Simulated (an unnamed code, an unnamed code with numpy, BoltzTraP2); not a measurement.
# What limits the mobility in WS2 (Tungstenite)

Aim: how strongly do carriers in WS2 (Tungstenite) couple to the lattice, and what mobility can be expected?

Program: the unnamed code. Level of theory: DFT PBEsol, scalar-relativistic, plane waves, PAW. Results are calculated unless marked as measured.

Experimental background.

For WS2, 2H (bulk reference crystal, 300 K), “Extraordinary room-temperature photoluminescence in WS2 monolayers” (2012, arxiv:1208.1325) quotes earlier work: Raman mode (A1g (out-of-plane)) 421 cm⁻¹ [bulk reference value quoted for comparison, source not stated].

Most raw output is cut from this account.

The database entry behind the starting cell differs from later determinations by our own check (an axis about 1.4 % long against later determinations), so it need not match the best structure at ambient conditions.

## Step 1: Set-up

The structure is hexagonal, space group P6_3/mmc (No. 194). Conventional cell: a = 3.180 Å, b = 3.180 Å, c = 12.500 Å, α = 90.00°, β = 90.00°, γ = 120.00°. W has 6 S at 2.41 Å nearest. Nearest to S lie 3 W at 2.41 Å. Farther neighbours and most contacts between anions are not listed.

Structure file:

```cif
data_structure
_symmetry_space_group_name_H-M 'P6_3/mmc'
_symmetry_Int_Tables_number 194
_cell_length_a 3.1800
_cell_length_b 3.1800
_cell_length_c 12.5000
_cell_angle_alpha 90.000
_cell_angle_beta 90.000
_cell_angle_gamma 120.000
_cell_volume 109.47
loop_
_atom_site_label
_atom_site_type_symbol
_atom_site_symmetry_multiplicity
_atom_site_Wyckoff_symbol
_atom_site_fract_x
_atom_site_fract_y
_atom_site_fract_z
_atom_site_occupancy
W1 W 2 c 0.33333 0.66667 0.25000 1
S1 S 4 f 0.33333 0.66667 0.62500 1
```

## Step 2: The cell as tabulated

The cell keeps its given size, so that the results do not carry the functional's error in volume. The ions relax in it.

File input.yaml:

```yaml
crystal:
  lattice:
    - [3.18, 0.0, 0.0]
    - [-1.59, 2.753961, 0.0]
    - [0.0, 0.0, 12.5]
  atoms:
    - { symbol: W, position: [0.333333, 0.666667, 0.25] }
    - { symbol: W, position: [0.666667, 0.333333, 0.75] }
    - { symbol: S, position: [0.333333, 0.666667, 0.625] }
    - { symbol: S, position: [0.666667, 0.333333, 0.125] }
    - { symbol: S, position: [0.333333, 0.666667, 0.875] }
    - { symbol: S, position: [0.666667, 0.333333, 0.375] }
kpoints:
  mp_grid: { grid: [12, 12, 4] }
hamiltonian:
  xc: pbesol
scf:
  occupations: { method: gaussian, width: 0.02 }
output:
  forces: true
  stress: true
  eigenvalues: true
  populations: true
relax:
  adjacent_minimum: "off"
  f_tol: 0.001
  max_steps: 60
```

The run is started by

```sh
$ dft run input.yaml --threads 4 --pin off --max-ram 16384MiB --backend cpu --events-out ev --progress --plain --runs-dir out
```

The job ended after 3.8 s (4 threads of AMD EPYC 9R45, shared host; peak memory 0.68 GiB; 14 s of CPU time).

The steps of the relaxation:

```
step  energy less that of the first step (eV)  largest force component (eV/Å)
   1                                   0.0000                          0.1531
   2                                  -0.0016                          0.0881
   3                                  -0.0023                          0.0003
   4                                  -0.0023                          0.0003
```

Forces are held to the 24 operations that the run works with; a distortion that breaks them can't arise in this run.

Final coordinates:

```cif
data_structure
_symmetry_space_group_name_H-M 'P 1'
_symmetry_Int_Tables_number 1
_cell_length_a 3.1800
_cell_length_b 3.1800
_cell_length_c 12.5000
_cell_angle_alpha 90.000
_cell_angle_beta 90.000
_cell_angle_gamma 120.000
_cell_volume 109.47
loop_
_atom_site_label
_atom_site_type_symbol
_atom_site_fract_x
_atom_site_fract_y
_atom_site_fract_z
_atom_site_occupancy
W1 W 0.33333 0.66667 0.25000 1
W2 W 0.66667 0.33333 0.75000 1
S3 S 0.33333 0.66667 0.62561 1
S4 S 0.66667 0.33333 0.12561 1
S5 S 0.33333 0.66667 0.87439 1
S6 S 0.66667 0.33333 0.37439 1
```

This step gave:

| Quantity | Value |
| --- | --- |
| free energy | -24058.1365 eV |
| pressure | -1.922 GPa |
| energy per atom | -4009.6894 eV |
| volume per atom | 18.24 Å³/atom |
| VBM k | 0, 0, 0 |
| CBM k | 0.1667, 0.1667, 0 |
| gap on the ground-state mesh | 1.007 eV |
| direct gap on the ground-state mesh | 1.708 eV |

The relaxation ends 0.4 meV an atom lower, with a largest force component of 2.7e-4 eV/Å.

## Step 3: Effective masses

The curvature is taken from levels at small steps around each extremum, in 13 directions and at two step lengths.

File input.yaml:

```yaml
crystal:
  lattice:
    - [3.1800001247, 0.0, 0.0]
    - [-1.5900000623, 2.753960892, 0.0]
    - [0.0, 0.0, 12.5]
  atoms:
    - { symbol: W, position: [0.3333333333, 0.6666666667, 0.25] }
    - { symbol: W, position: [0.6666666667, 0.3333333333, 0.75] }
    - { symbol: S, position: [0.3333333333, 0.6666666667, 0.625609959] }
    - { symbol: S, position: [0.6666666667, 0.3333333333, 0.125609959] }
    - { symbol: S, position: [0.3333333333, 0.6666666667, 0.874390041] }
    - { symbol: S, position: [0.6666666667, 0.3333333333, 0.374390041] }
kpoints:
  mp_grid: { grid: [12, 12, 4] }
hamiltonian:
  xc: pbesol
scf:
  occupations: { method: gaussian, width: 0.01 }
  n_extra_bands: 12
output:
  eigenvalues: true
  eigenstates:
    kpoints:
      - [0.173944354, 0.173944354, 0.0]
      - [0.177993256, 0.171919903, 0.0]
      - [0.173944354, 0.177450806, 0.0]
      - [0.173944354, 0.173944354, 0.015915494]
      - [0.17680736, 0.174992287, 0.0]
      - [0.17680736, 0.170033415, 0.0]
      - [0.17680736, 0.172512851, 0.011253954]
      - [0.17680736, 0.172512851, -0.011253954]
      [... 151 more points cut here ...]
checkpoint:
  read: start.run
  write: ck
  compress: false
  write_wavefunctions: false
  write_every: 100000
```

Run time: 3.5 s. Hardware: 4 threads; peak memory 0.71 GiB.

Numbers from this step:

* gap: 1.002 eV
* least direct gap at the extrema: 1.708 eV

Principal masses from central differences at 0.008 and 0.03 1/Å; none where several bands meet, where no mass tensor could be fitted or where the gap at the point is too small for a parabola. Band extrema:

| band | point | k1 | k2 | k3 | valleys in the zone | degeneracy | E - E_VBM (eV) | direct gap there (eV) | m1 (m_e) | m2 (m_e) | m3 (m_e) | DOS mass of one valley (m_e) | conductivity mass (m_e) | non-parabolicity (1/eV) |
| --- | --- | --- | --- | --- | --- | --- | --- | --- | --- | --- | --- | --- | --- | --- |
| conduction | Γ-K 0.52 | 0.1739 | 0.1739 | 0 | 6 | 1 | 1.002 | 2.545 | 0.516 | 0.537 | 0.591 | 0.547 | 0.546 | - |
| conduction | K | 0.3333 | 0.3333 | 0 | 2 | 2 | 1.098 | 1.708 | - | - | - | - | - | - |
| valence | Γ | 0 | 0 | 0 | 1 | 1 | 0 | 2.22 | 0.622 | 0.622 | 0.822 | 0.683 | 0.677 | - |

The refined gap is 1.002 eV, 6 meV under the value on the ground-state mesh, which misses an extremum. Spin–orbit coupling is left out, and with these heavy atoms it can move the edges and change the masses.

## Step 4: Deformation potentials

Levels of different cells share no zero. Differences between bands need none; single edges are taken against the potential at the nuclei and a deep semicore band.

This step: DFT PBEsol, scalar-relativistic, plane waves, PAW (unnamed code with numpy post-processing).

Numbers from this step:

- modulus for uniform scaling (Voigt): 66.1 GPa
- conduction volume potential: 4.006 eV, from the deepest semicore band
- valence volume potential: 2.508 eV, from the deepest semicore band
- longitudinal constants: 228.6, 228.6, 26.1 GPa, along x, y and z of the run's Cartesian frame, ions relaxed
- effective acoustic potentials: 3.88, 4.68 eV, electrons and holes, as the scattering model takes them: the volume part, with a shear part where a uniaxial potential or b and d were obtained; below cubic symmetry the r.m.s. over the strain directions that were run, each counted once
- bulk modulus: 22.9 GPa
- volume deformation potential of the gap: 1.498 eV, dE_gap/dlnV
- pressure coefficient of the gap: -187.2 meV/GPa

Central differences at +-0.005; hydro per unit volume strain; mean over a degenerate set; potential at the nuclei: smooth potential under a Gaussian of 0.2 Å, mean over atoms; neither reference gives absolute potentials. Deformation, by row:

```csv
strain,band,point,kx (Å⁻¹),ky (Å⁻¹),kz (Å⁻¹),"dE/d(strain), from the electrostatic potential at the nuclei (eV)",the same from the deepest semicore band (eV),lowest branch less the mean (eV),highest branch less the mean (eV)
hydro,conduction,Γ-K 0.52,-0.687,0,0,3.126,4.006,-,-
hydro,conduction,K,-1.317,0,0,-4.424,-3.545,0,0
hydro,valence,Γ,0,0,0,1.628,2.508,-,-
xx,conduction,Γ-K 0.52,-0.687,0,0,4.683,5.919,-,-
xx,conduction,Γ-K 0.52,-0.344,-0.595,0,3.676,4.911,-,-
xx,conduction,K,-1.317,0,0,-6.688,-5.452,-0.022,0.022
xx,valence,Γ,0,0,0,4.324,5.56,-,-
zz,conduction,Γ-K 0.52,-0.687,0,0,1.365,1.531,-,-
zz,conduction,K,-1.317,0,0,0.108,0.274,0,0
zz,valence,Γ,0,0,0,-3.75,-3.584,-,-
```

One per cent more volume, by uniform scaling, moves the gap of 1.00 eV by +15 meV.

## Step 5: Zone-centre phonons and dielectric response

The response to fields and displacements at Γ gives ε∞, the Born charges and the optical modes.

This step: DFT PBEsol, scalar-relativistic, plane waves, PAW (unnamed code).

input.yaml, the sections that differ from step 3:

```yaml
scf:
  occupations: { method: fixed }
output:
  eigenvalues: true
phonons:
  method: dfpt
  dielectric: true
  rigid_motions: translations
# crystal, kpoints, hamiltonian: as in step 3
# checkpoint: removed
```

The job ended after 75 s (4 threads; peak memory 2.6 GiB).

This step gave:

| Property | Result |
| --- | --- |
| point group | 6/mmm |

ε∞:

```
13.85  0.00  0.00
 0.00 13.85  0.00
 0.00  0.00  5.74
```

ε₀ (ions relaxed, fixed cell):

```
13.91  0.00  0.00
 0.00 13.91  0.00
 0.00  0.00  5.77
```

Born charge (rows field, columns displacement) (e), principal values of the symmetric part by kind of site:

```csv
atom,atoms with these values,low,middle,high,mean
W1,2,-0.6233,-0.6233,-0.4782,-0.5749
S3,4,0.2391,0.3117,0.3117,0.2875
```

In full for W1:

```
-0.6233  0.0000  0.0000
 0.0000 -0.6233  0.0000
 0.0000  0.0000 -0.4782
```

No LO-TO term; unit eigenvectors of the mass-weighted matrix. Modes at Γ, with each element's share of the kinetic energy:

```
mode  frequency (cm⁻¹)  symmetry  W %  S %
   1               0.0         -   74   26
   2               0.0         -   74   26
   3               0.0         -   74   26
   4              21.2       E2g   74   26
   5              21.2       E2g   74   26
   6              31.2       B1g   75   25
   7             291.6         -    0  100
   8             291.6         -    0  100
   9             293.1         -    0  100
  10             293.1         -    0  100
  11             349.9         -   26   74
  12             349.9         -   26   74
  13             350.0         -   26   74
  14             350.0         -   26   74
  15             413.2       B2u    0  100
  16             415.1       A1g    0  100
  17             429.6       A2u   26   74
  18             431.7       B1g   25   75
```

Displacements in mode 4 (21.2 cm⁻¹), the largest set to 1:
```
W1   1.00 -0.08  0.00
W2  -1.00  0.08  0.00
S3  -0.99  0.08  0.00
S4   0.99 -0.08  0.00
S5  -0.99  0.08  0.00
S6   0.99 -0.08  0.00
```

Displacements in mode 6 (31.2 cm⁻¹), the largest set to 1:
```
W1   0.00  0.00 -1.00
W2   0.00  0.00  1.00
S3   0.00  0.00  0.99
S4   0.00  0.00 -0.99
S5   0.00  0.00  0.99
S6   0.00  0.00 -0.99
```

The ions add only 0.05 to the dielectric constant, as the Born charges are small.

## Step 6: Polaron and mobility models

The masses and dielectric data now enter closed formulas: Feynman's polaron for polar coupling, and, with the potentials and the stiffness, relaxation times for acoustic, polar and impurity scattering.

This step: DFT PBEsol, scalar-relativistic, plane waves, PAW (unnamed code with numpy post-processing).

This step gave:

| Property | Result |
| --- | --- |
| electron hydrogenic level | 59.3 meV, effective-mass donor or acceptor, conductivity mass and static constant |
| electron bohr radius | 10.8 Å |
| Fröhlich estimate of the gap shift | -0.5 meV, zero-point, weak-coupling estimate |

Parabolic valleys; elastic rates added, polar scattering with in-scattering (Rode's ladder). Electrons at 300 K, model:

```csv
n = N_ionised (cm^-3),mobility (cm²/Vs),|S| (uV/K),conductivity (S/cm),power factor (uW/cm K²)
1.00e15,2430,1126,0.389,0.494
1.00e16,2030,944,3.25,2.9
1.00e17,1240,780,19.9,12.1
1.00e18,516,622,82.7,32
1.00e19,203,427,325,59.2
1.00e20,146,197,2340,90.7
```

Parabolic valleys; elastic rates added, polar scattering with in-scattering (Rode's ladder). Holes at 300 K, model:

```
n = N_ionised (cm^-3)  mobility (cm²/Vs)  |S| (uV/K)  conductivity (S/cm)  power factor (uW/cm K²)
              1.00e15               1050         999                0.169                    0.168
              1.00e16                942         811                 1.51                    0.993
              1.00e17                669         640                 10.7                     4.39
              1.00e18                334         480                 53.5                     12.3
              1.00e19                141         300                  225                     20.2
              1.00e20               66.5         119                 1070                     15.2
```

Isotropic Froehlich model, one effective LO mode; binding, v, w, mass and radius near 0 K, while the mobility takes v and w at 300 K. Polarons, by row:

```csv
carrier,Froehlich alpha,alpha hw (meV),Feynman binding energy (meV),v,w,model mass v²/w² (band masses),radius (Å),Hellwarth mobility at 300 K (cm²/Vs)
electron,0.00484,0.227,0.228,2.95,2.95,1,452,14800
hole,0.00541,0.253,0.254,2.95,2.95,1,383,10700
```

300 K, model. Mobility against carriers; values in cm²/Vs:

| carriers (cm^-3) | electron, mobility | hole, mobility |
| --- | --- | --- |
| 1.0e15 | 2430 | 1050 |
| 1.0e16 | 2030 | 942 |
| 1.0e17 | 1240 | 669 |
| 1.0e18 | 516 | 334 |
| 1.0e19 | 203 | 141 |
| 1.0e20 | 146 | 66.5 |

Models at n = N_ionised = 1e16 cm^-3; no intervalley or optical deformation scattering. Electron mobility against temperature; values in cm²/Vs:

| temperature (K) | Hellwarth polaron | acoustic | polar optical | impurity | total |
| --- | --- | --- | --- | --- | --- |
| 100 | 2.6e5 | 15400 | 1.2e6 | 9650 | 4360 |
| 150 | 59500 | 8360 | 1.9e5 | 15500 | 3760 |
| 200 | 29500 | 5430 | 66600 | 22000 | 3040 |
| 300 | 14800 | 2960 | 22400 | 36300 | 2030 |
| 400 | 10500 | 1920 | 13000 | 52100 | 1440 |
| 500 | 8400 | 1370 | 9480 | 69200 | 1090 |
| 700 | 6380 | 830 | 6770 | 1.1e5 | 697 |

Models at n = N_ionised = 1e16 cm^-3; no intervalley or optical deformation scattering. Table of hole mobility by temperature; values in cm²/Vs:

| temperature (K) | Hellwarth polaron | acoustic | polar optical | impurity | total |
| --- | --- | --- | --- | --- | --- |
| 100 | 1.9e5 | 6120 | 9.0e5 | 8380 | 2570 |
| 150 | 43000 | 3330 | 1.3e5 | 13600 | 1990 |
| 200 | 21300 | 2170 | 48100 | 19200 | 1510 |
| 300 | 10700 | 1180 | 16200 | 31800 | 942 |
| 400 | 7570 | 766 | 9370 | 45800 | 648 |
| 500 | 6070 | 548 | 6850 | 60900 | 479 |
| 700 | 4610 | 331 | 4890 | 93900 | 299 |

Formulas: α = (e²/4πε₀ħ)(1/ε∞ − 1/ε₀)√(m/2ħω) with the density-of-states mass of one valley; Feynman's variational v and w at temperature (Ōsaka), with Hellwarth's mobility on the conductivity mass; acoustic rate ∝ D² kT g(E)/C; Brooks–Herring impurities; elastic rates added at each energy, and the polar term solved with its in-scattering on Rode's ladder of energies E ± ħω; hydrogenic level 13.6 eV · m/ε₀² on the conductivity mass.

The models took:

| Item | Value |
| --- | --- |
| masses from | DFT PBEsol, scalar-relativistic, plane waves, PAW  |
| coupling from | DFT PBEsol, scalar-relativistic, plane waves, PAW  |
| ε∞ | 11.15  |
| ε static | 11.19  |
| LO energy | 46.78 meV, effective (Hellwarth-Biaggio B) |
| longitudinal modulus | 161.1 GPa |
| potential reference | deepest semicore band  |
| electron DOS mass | 0.547 m_e, one valley and band |
| electron conductivity mass | 0.546 m_e |
| electron valleys or bands | 6  |
| electron deformation potential | 3.88 eV (0.5 at least) |
| hole DOS mass | 0.683 m_e, one valley and band |
| hole conductivity mass | 0.677 m_e |
| hole valleys or bands | 1  |
| hole deformation potential | 4.68 eV (0.5 at least) |

## Step 7: What came out

| Quantity | Value |
| --- | --- |
| electron polaron | α = 0.00484, binding 0.228 meV, Hellwarth mobility (polar modes) 14800 cm²/Vs at 300 K |
| hole polaron | α = 0.00541, binding 0.254 meV, Hellwarth mobility (polar modes) 10700 cm²/Vs at 300 K |
| electron mobility, model, 300 K, 1e17 cm⁻³ | 1240 cm²/Vs |
| hole mobility, model, 300 K, 1e17 cm⁻³ | 669 cm²/Vs |
| electron hydrogenic level | 59.3 meV, effective-mass donor or acceptor, conductivity mass and static constant |
| electron bohr radius | 10.8 Å |
| Fröhlich estimate of the gap shift | -0.5 meV, zero-point, weak-coupling estimate |

What this shows: Both carriers couple weakly to the polar modes (α under 1), and a band picture holds. Two models stand side by side: the polaron model dresses the carrier and counts polar modes alone, while the relaxation-time model keeps the bare mass and adds acoustic and impurity scattering, so their mobilities need not agree. Hellwarth's formula also reads low where kT is well under the phonon energy, by about 3kT/2ħω. For electrons at 300 K and 1e16 cm⁻³ the acoustic scattering limits the model's mobility. For holes at 300 K and 1e16 cm⁻³ the acoustic scattering limits the model's mobility. The pressure coefficient in the table follows from the strain along each axis, since pressure strains this cell unevenly. These are closed-form models on parabolic, isotropic bands, good for trends. They leave out intervalley, optical deformation and piezoelectric scattering, so where polar coupling is weak the mobilities can be several times too high, for holes up to ten times. The order of the valleys is fragile: by their volume potentials in PBEsol the K valley drops below the Γ–K at 0.52 valley at a volume change of about +1.3 %. Semilocal functionals usually give gaps that are too small, and light masses that are too light along with them. Spin–orbit coupling is left out, which can shift and split bands of the heavier elements. The cell is held at the given size, where this functional leaves a pressure of -1.9 GPa; gaps, masses and elastic constants belong to that cell. If the crystal is layered, the relaxed spacing and all that follows from it lack the dispersion forces that bind the layers. Below cubic symmetry pressure strains the axes unequally, so the pressure coefficient is built from the potentials along the axes and differs from −a/B.

Comparison with the measured values:

```
                             quantity  measured        PBEsol
Raman mode, A1g (out-of-plane) (cm⁻¹)       421  415 (-1.4 %)
```

Measured values from arxiv:1208.1325 (2012).

Verdict: The Raman mode is off by -1.4 %: good agreement. The grades are ours: good and fair within 3 and 7 % for the Raman mode. 1 further measured lines are left out: they lack a usable label, or no computed mode of their label or degeneracy could be paired (by label, or within 15 % without labels). For Raman mode the calculation has a static lattice, without zero-point motion or thermal motion (measured at up to 300 K).

[Launcher and loader lines and one remark on files are left out of these logs.]

[Logs are printed without paths, hosts, clocks, repeated set-up lines and the standing remarks that a program may print on its own settings, such as how far it seeks lower states.]

[Hosts, paths, dates, database ids (printed as entryN), source tags and the programs' standing remarks are cut or masked in the printed files.]
